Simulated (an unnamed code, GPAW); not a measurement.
# Second-order optical response of MoS2 (model structure)

How strongly does MoS2 (model structure) double the frequency of light? The structure is a model built here, which may or may not match a known phase. The cell is first relaxed with the unnamed code.

Main program and level: GPAW 26.7.0; DFT, LDA, plane-wave PAW (GPAW data sets), scalar-relativistic, independent-particle second-harmonic generation.

## Step 1: Starting point

The cell holds 3 atoms: 1 Mo and 2 S. Cell: a = 3.118 Å, b = 3.118 Å, c = 29.929 Å, α = 90.0°, β = 90.0°, γ = 120.0°. All W replaced by Mo in a single layer of WS2. Vacuum lies along c. The height across the vacuum is the one that the program set for its solve, not the one typed.

## Step 2: Relaxation

Spectra hang on bond lengths, so the cell is first brought to its minimum.

This step: DFT, LDA, plane-wave PAW, default files, scalar-relativistic, relaxation (unnamed code).

Input file input.yaml:

```yaml
crystal:
  lattice:
    - [3.1184516073, 2.9e-09, 0.0]
    - [-1.5592258061, 2.7006583109, 0.0]
    - [0.0, 0.0, 19.125]
  atoms:
    - { symbol: Mo, position: [0.0, 0.0, 0.5] }
    - { symbol: S, position: [0.3333333333, 0.6666666667, 0.41988193] }
    - { symbol: S, position: [0.3333333333, 0.6666666667, 0.58011807] }
  periodic: [true, true, false]
kpoints:
  mp_grid: { grid: [8, 8, 1] }
scf:
  occupations: { method: fermi_dirac, width: 0.05 }
hamiltonian:
  xc: lda
output:
  forces: true
  stress: true
  write_density: true
  write_potential: true
  elf: true
  volumetric_format: npy
relax:
  f_tol: 0.02
  max_steps: 50
  cell: {}
```

Launch:

```console
dft run input.yaml --threads 1 --pin off --max-ram 4096MiB --backend cpu --events-out ev --progress --plain --runs-dir out
```

Numbers of over 12 decimals in the logs are rounded to 6 here.

The program printed:

```text
[...]
F+E_penalty+E_count = -6584.77720083 eV   max|allowed force component| = 3.165e-3 eV/Å   (the final SCF, on the basis selected at the relaxed cell)
  cell:  # Å, volume = 252.2410 Å³
    - [3.119581, 2.865545144158756e-9, 0.0]
    - [-1.559790, 2.701636, 0.0]
    - [0.0, 0.0, 29.929032]
  atoms:
    - { symbol: Mo, position: [-1.2335811382928865e-17, 2.8783559895654794e-17, 0.319506] }
    - { symbol: S, position: [0.333333, 0.666667, 0.267612] }
    - { symbol: S, position: [0.333333, 0.666667, 0.371400] }
[key lines of the parts left out:]
SCF converged after 6 iterations
Free energy (F): -6584.777201 eV
Fermi energy:    -5.221717 eV
P = ½ c Tr σ = 0.0127 N/m
```

Wall time 17 s (1 thread of Intel Xeon 6975P-C (Granite Rapids), shared host); peak memory 0.43 GiB.

With the open boundary the program solves in a cell lengthened to 29.9 Å along the normal; volumes below are of that cell.

The steps of the relaxation:

```
step  energy less that of the first step (eV)  largest force component (eV/Å)  volume (Å³)
   1                                   0.0000                          0.4345       252.06
   2                                  -0.0069                          0.1618       250.77
   3                                  -0.0091                          0.0031       252.24
  4*                                  -0.0091                          0.0032       252.24
```

Relaxation steps marked * repeat the geometry before them on a plane-wave basis chosen anew for their cell, so energy and pressure can jump there.

Forces are held to the 12 operations that the run works with; a distortion that breaks them can't arise in this run.

```
cell as run  before  after  change
      a (Å)   3.118  3.120  +0.0 %
      b (Å)   3.118  3.120  +0.0 %
```

The atoms that moved most (Å, along periodic axes as changes of fractional coordinates times the final cell, across vacuum about the mean position):

```
atom     dx     dy      dz  length
  S2  0.000  0.000  -0.021   0.021
  S3  0.000  0.000   0.021   0.021
```

The relaxed structure:

```
Mo S
1.0
     3.11958    0.00000    0.00000
    -1.55979    2.70164    0.00000
     0.00000    0.00000   29.92903
Mo S
1 2
Direct
  0.00000 0.00000 0.31951
  0.33333 0.66667 0.26761
  0.33333 0.66667 0.37140
```

The relaxation ends with a largest force component of 0.0032 eV/Å.

## Step 3: Ground state

First the ground state: is it a metal or has it a gap?

This step: DFT, LDA, plane-wave PAW (GPAW data sets), scalar-relativistic, ground state (GPAW 26.7.0).

The cell differs from the one that the last finished run ended in (c 29.929 → 19.125 Å).

Input file gs.py:

```python
from ase import Atoms
from ase.dft.bandgap import bandgap
from gpaw import GPAW, PW, FermiDirac

atoms = Atoms(['Mo', 'S', 'S'],
              cell=[[3.119580698446, 0.000000002893, 0.000000000000],
                    [-1.559790351729, 2.701636132563, 0.000000000000],
                    [0.000000000000, 0.000000000000, 19.125000000000]],
              scaled_positions=[[1.000000000000, 0.000000000000, 0.500000000000],
                                [0.333333333333, 0.666666666667, 0.418790318500],
                                [0.333333333333, 0.666666666667, 0.581209681500]],
              pbc=[True, True, False])
atoms.calc = GPAW(mode=PW(400), xc='LDA', kpts={'size': (8, 8, 1), 'gamma': True},
                  occupations=FermiDirac(0.05), maxiter=150, txt='gs.txt')
print('energy (eV)', atoms.get_potential_energy())
print('Fermi level (eV)', atoms.calc.get_fermi_level())
print('valence electrons', atoms.calc.get_number_of_electrons())
print('gap (eV)', bandgap(atoms.calc, output=None)[0])
print('direct gap (eV)', bandgap(atoms.calc, direct=True, output=None)[0])
atoms.calc.write('gs.gpw')
```

Launch:

```console
OMP_NUM_THREADS=1 python gs.py
```

The program printed:

```text
__  _  _
 | _ |_)|_||  |
 |__||  | ||/\| - 26.7.0

Versions:
  Python: 3.12.14
  ASE:    3.29.0
  Numpy:  2.5.5
  Scipy:  1.18.1
  Libxc:  7.0.0

Input parameters:
  mode=PW(ecut=400.0),
  kpts=MonkhorstPack(size=(8, 8, 1), gamma=True),
  maxiter=150,
  occupations=Occupations(name='fermi-dirac', width=0.05, fixmagmom=False),
  xc=XC(name='LDA')

Diagonalizing LCAO Hamiltonian
Converting LCAO to pw mode

        S

[...]
|         18 |         4.110 |     0.000 |
|         19 |         4.705 |     0.000 |

Gap: 2.138 eV
Transition (v -> c):
  (s=0, k=0, n=12, [0.00, 0.00, 0.00]) -> (s=0, k=6, n=13, [0.38, 0.38, 0.00])
Direct/indirect transitions are different
Direct gap: 2.164 eV
Transition at: (s=0, k=6, n=12, [0.38, 0.38, 0.00])
vacuum-level: 4.456  # V

--- standard output ---
energy (eV) -24.704290
Fermi level (eV) -0.773097
valence electrons 26.0
gap (eV) 2.137784
direct gap (eV) 2.164125
[key lines of the parts left out:]
Converged in 10 steps
Free energy:     -24.704290
dipole moment: (13.882135, -8.014854, 0.000006)  # |e|*Ang
```

This step gave:

- energy: -24.70 eV
- Fermi energy: -0.7731 eV
- gap on the k-mesh: 2.138 eV
- direct gap on the mesh: 2.164 eV
- electrons: 26

There is a gap, 2.14 eV on this mesh (points off the mesh can give less).

## Step 4: Momentum matrix elements

First the matrix elements, on the mesh without point-group folding.

This step: DFT, LDA, plane-wave PAW (GPAW data sets), scalar-relativistic, bands at fixed density, momentum matrix elements (GPAW 26.7.0).

Input file nlo.py:

```python
from ase.dft.bandgap import bandgap
from gpaw import GPAW, FermiDirac
from gpaw.nlopt.matrixel import make_nlodata

calc = GPAW('gs.gpw').fixed_density(kpts={'size': (24, 24, 1), 'gamma': True}, nbands=32, convergence={'bands': 26},
                                    occupations=FermiDirac(0.001), symmetry={'point_group': False, 'time_reversal': True}, txt='nlo.txt')
print('gap (eV)', bandgap(calc, output=None)[0])
print('direct gap (eV)', bandgap(calc, direct=True, output=None)[0])
print('top band over the Fermi level (eV)', min(calc.get_eigenvalues(kpt=k)[25] for k in range(len(calc.get_ibz_k_points()))) - calc.get_fermi_level())
calc.write('nlo.gpw', mode='all')
make_nlodata('nlo.gpw', ni=1, nf=26).write('mml.npz')
```

Launch:

```console
OMP_NUM_THREADS=1 python nlo.py
```

The program printed:

```text
Diagonalizing LCAO Hamiltonian
Converting LCAO to pw mode
convergence criteria:
- Maximum integral of absolute [eigenst]ate change: 4e-08 eV^2 / valence electron
maximum number of iterations: 150

SCF iterations
|iter     |      energy | eigst |  dens |
|iter:   1||             | +2.28 |       |
|iter:   2||             | +0.99 |       |
|iter:   3||             | +0.07 |       |
[...]
|iter:  10||             | -6.25 |       |
|iter:  11||             | -6.92 |       |
|iter:  12||             | -7.48c|       |
SCF steps: 12
  __  _  _
 | _ |_)|_||  |
[...]
Versions:
  Python: 3.12.14
  ASE:    3.29.0
  Numpy:  2.5.5
  Scipy:  1.18.1
  Libxc:  7.0.0

Input parameters:
  mode=PW(ecut=400.0),
  convergence={'bands': 26},
  gpts=array([15, 15, 90]),
  kpts=MonkhorstPack(size=(24, 24, 1), gamma=True),
  maxiter=150,
  nbands=32,
  occupations=Occupations(name='fermi-dirac', width=0.001, fixmagmom=False),
  parallel={},
  symmetry=Symmetry(point_group=False),
  xc=XC(name='LDA')

--- standard output ---
gap (eV) 1.848285
direct gap (eV) 1.848285
top band over the Fermi level (eV) 9.958950
Calculating momentum matrix elements for spin channel 0.
```

Numbers from this step:

```
direct gap on the mesh : 1.848 eV
```

## Step 5: Second-harmonic generation

The second-order response, which needs sums over three bands.

This step: DFT, LDA, plane-wave PAW (GPAW data sets), scalar-relativistic, independent-particle second-harmonic generation (GPAW 26.7.0).

Input file shg.py:

```python
import numpy as np
from gpaw.mpi import world
from gpaw.nlopt.basic import NLOData
from gpaw.nlopt.shg import get_shg

nlodata = NLOData.load('mml.npz', comm=world)
w = np.linspace(0.05, 6, 121)
for pol in ['xxy']:
    x = get_shg(nlodata, freqs=w, eta=0.1, pol=pol, eshift=0, gauge='lg', out_name=f'shg_{pol}.npy')
    np.savetxt(f'shg_{pol}.txt', np.c_[w, x[1].real * 1e12, x[1].imag * 1e12], fmt='%.5g', header='eV, Re and Im chi(2) in pm/V')
```

Launch:

```console
OMP_NUM_THREADS=1 python shg.py
```

The program printed:

```text

--- standard output ---
Calculating SHG spectrum (in 1 cores).
Calculation in the lg gauge for element xxy.
```

This step gave:

- largest chi(2) component at low energy: 71.84 nm pm/V
- largest chi(2) at a resonance: 484.8 nm pm/V

Table of |χ(2)(−2ω;ω,ω)|, xxy by pump photon energy:

pump photon energy (eV), |χ(2)(−2ω;ω,ω)|, xxy (nm pm/V) and a bar:
```
      0.2         75 ###
      0.4         86 ####
      0.6        111 ######
      0.8        175 ##########
      1.0        257 ###############
      1.2        237 ##############
      1.4        413 #########################
      1.6        219 #############
      1.8        293 ##################
      2.0        421 ##########################
      2.2        416 ##########################
      2.4        322 ###################
      2.6        382 #######################
      2.8        483 ##############################
      3.0        343 #####################
      3.2        435 ###########################
      3.4        279 #################
      3.6        174 ##########
      3.8        148 ########
      4.0         56 ##
      4.2         91 ####
      4.4         81 ####
      4.6         59 ##
      4.8         57 ##
      5.0         32 
      5.2         24 
      5.4         42 #
      5.6         45 #
      5.8         50 ##
      6.0         54 ##
```

## Step 6: Shift current

Without inversion, absorption moves charge within the cell, which gives a direct current under uniform light.

This step: DFT, LDA, plane-wave PAW (GPAW data sets), scalar-relativistic, independent-particle shift current (GPAW 26.7.0).

Input file shift.py:

```python
import numpy as np
from gpaw.mpi import world
from gpaw.nlopt.basic import NLOData
from gpaw.nlopt.shift import get_shift

nlodata = NLOData.load('mml.npz', comm=world)
w = np.linspace(0.0, 8, 121)
for pol in ['xxy']:
    x = get_shift(nlodata, freqs=w, eta=0.1, pol=pol, eshift=0, Etol=0.01, out_name=f'shift_{pol}.npy')
    np.savetxt(f'shift_{pol}.txt', np.c_[w, x[1].real * 1e6], fmt='%.5g', header='eV, sigma in uA/V^2')
```

Launch:

```console
OMP_NUM_THREADS=1 python shift.py
```

The program printed:

```text

--- standard output ---
Calculating shift current (in 1 cores).
Calculation for element xxy.
```

Numbers from this step:

- largest shift conductivity in size: 31.79 nm uA/V²

Shift-current conductivity, xxy against photon energy:

```
photon energy (eV)  shift-current conductivity, xxy (nm uA/V²)
               0.0                                           0
               0.5                                     -0.0826
               1.0                                      -0.227
               1.5                                      -0.769
               2.0                                       -8.84
               2.5                                       -9.20
               3.0                                       -7.30
               3.5                                        8.10
               4.0                                       -12.3
               4.5                                       -10.2
               5.0                                        2.42
               5.5                                        2.92
               6.0                                        11.2
               6.5                                        1.52
               7.0                                        6.12
               7.5                                        3.57
               8.0                                        5.15
```

## Step 7: Broadening in the shift current, 0.2 eV

The broadening is typed; it stands in for lifetimes and for the finite mesh, and it sets peak heights.

Input file shift.py:

```python
import numpy as np
from gpaw.mpi import world
from gpaw.nlopt.basic import NLOData
from gpaw.nlopt.shift import get_shift

nlodata = NLOData.load('mml.npz', comm=world)
w = np.linspace(0.0, 8, 121)
for pol in ['xxy']:
    x = get_shift(nlodata, freqs=w, eta=0.2, pol=pol, eshift=0, Etol=0.01, out_name=f'shift_{pol}.npy')
    np.savetxt(f'shift_{pol}.txt', np.c_[w, x[1].real * 1e6], fmt='%.5g', header='eV, sigma in uA/V^2')
```

Launch:

```console
OMP_NUM_THREADS=1 python shift.py
```

The program printed:

```text

--- standard output ---
Calculating shift current (in 1 cores).
Calculation for element xxy.
```

Read-outs, printed or worked out from the files:

```
largest shift conductivity in size : 18.97 nm uA/V²
```

The shift-current conductivity, xxy by photon energy:

```
photon energy (eV)  shift-current conductivity, xxy (nm uA/V²)
              0.00                                           0
              0.25                                     -0.0761
              0.50                                      -0.163
              0.75                                      -0.276
              1.00                                      -0.445
              1.25                                      -0.742
              1.50                                       -1.40
              1.75                                       -3.37
              2.00                                       -6.68
              2.25                                       -7.66
              2.50                                       -10.8
              2.75                                       -18.7
              3.00                                       -7.87
              3.25                                        5.34
              3.50                                        1.51
              3.75                                       -14.5
              4.00                                       -9.79
              4.25                                       -8.08
              4.50                                       -7.93
              4.75                                       -4.03
              5.00                                        1.30
              5.25                                        3.80
              5.50                                        3.41
              5.75                                        5.53
              6.00                                        7.93
              6.25                                        4.10
              6.50                                        2.44
              6.75                                        3.80
              7.00                                        5.08
              7.25                                        4.43
              7.50                                        4.26
              7.75                                        5.98
              8.00                                        4.98
```

## Step 8: Results

```yaml
largest_chi_2_component_at_low_energy_second_harmonic_generation_xxy: 71.8 nm pm/V
largest_shift_conductivity_in_size_shift_current: 31.8 nm uA/V²
largest_shift_conductivity_in_size_broadening_in_the_shift_current_0p2_ev: 19.0 nm uA/V²
```

**Reading.** The largest component at low energy is 71.8 nm pm/V; the highest resonance of the components run reaches 485 nm pm/V on the program's fine grid, a height that hangs on mesh and broadening. Heights and fine structure depend on the k-mesh and the broadening typed. These are independent-particle sums without local fields or excitons, and a gap that is too small makes χ(2) too large. The scripts print values over the cell's volume; the tables give them times the cell height, 1.91 nm.

[Machine, clock and banner lines and Python warnings are left out of the logs.]

[Logs are printed without paths, hosts, clocks, repeated set-up lines and the standing remarks that a program may print on its own settings, such as how far it seeks lower states.]

[Hosts, paths, dates, database ids (printed as entryN), source tags and the programs' standing remarks are cut or masked in the printed files.]
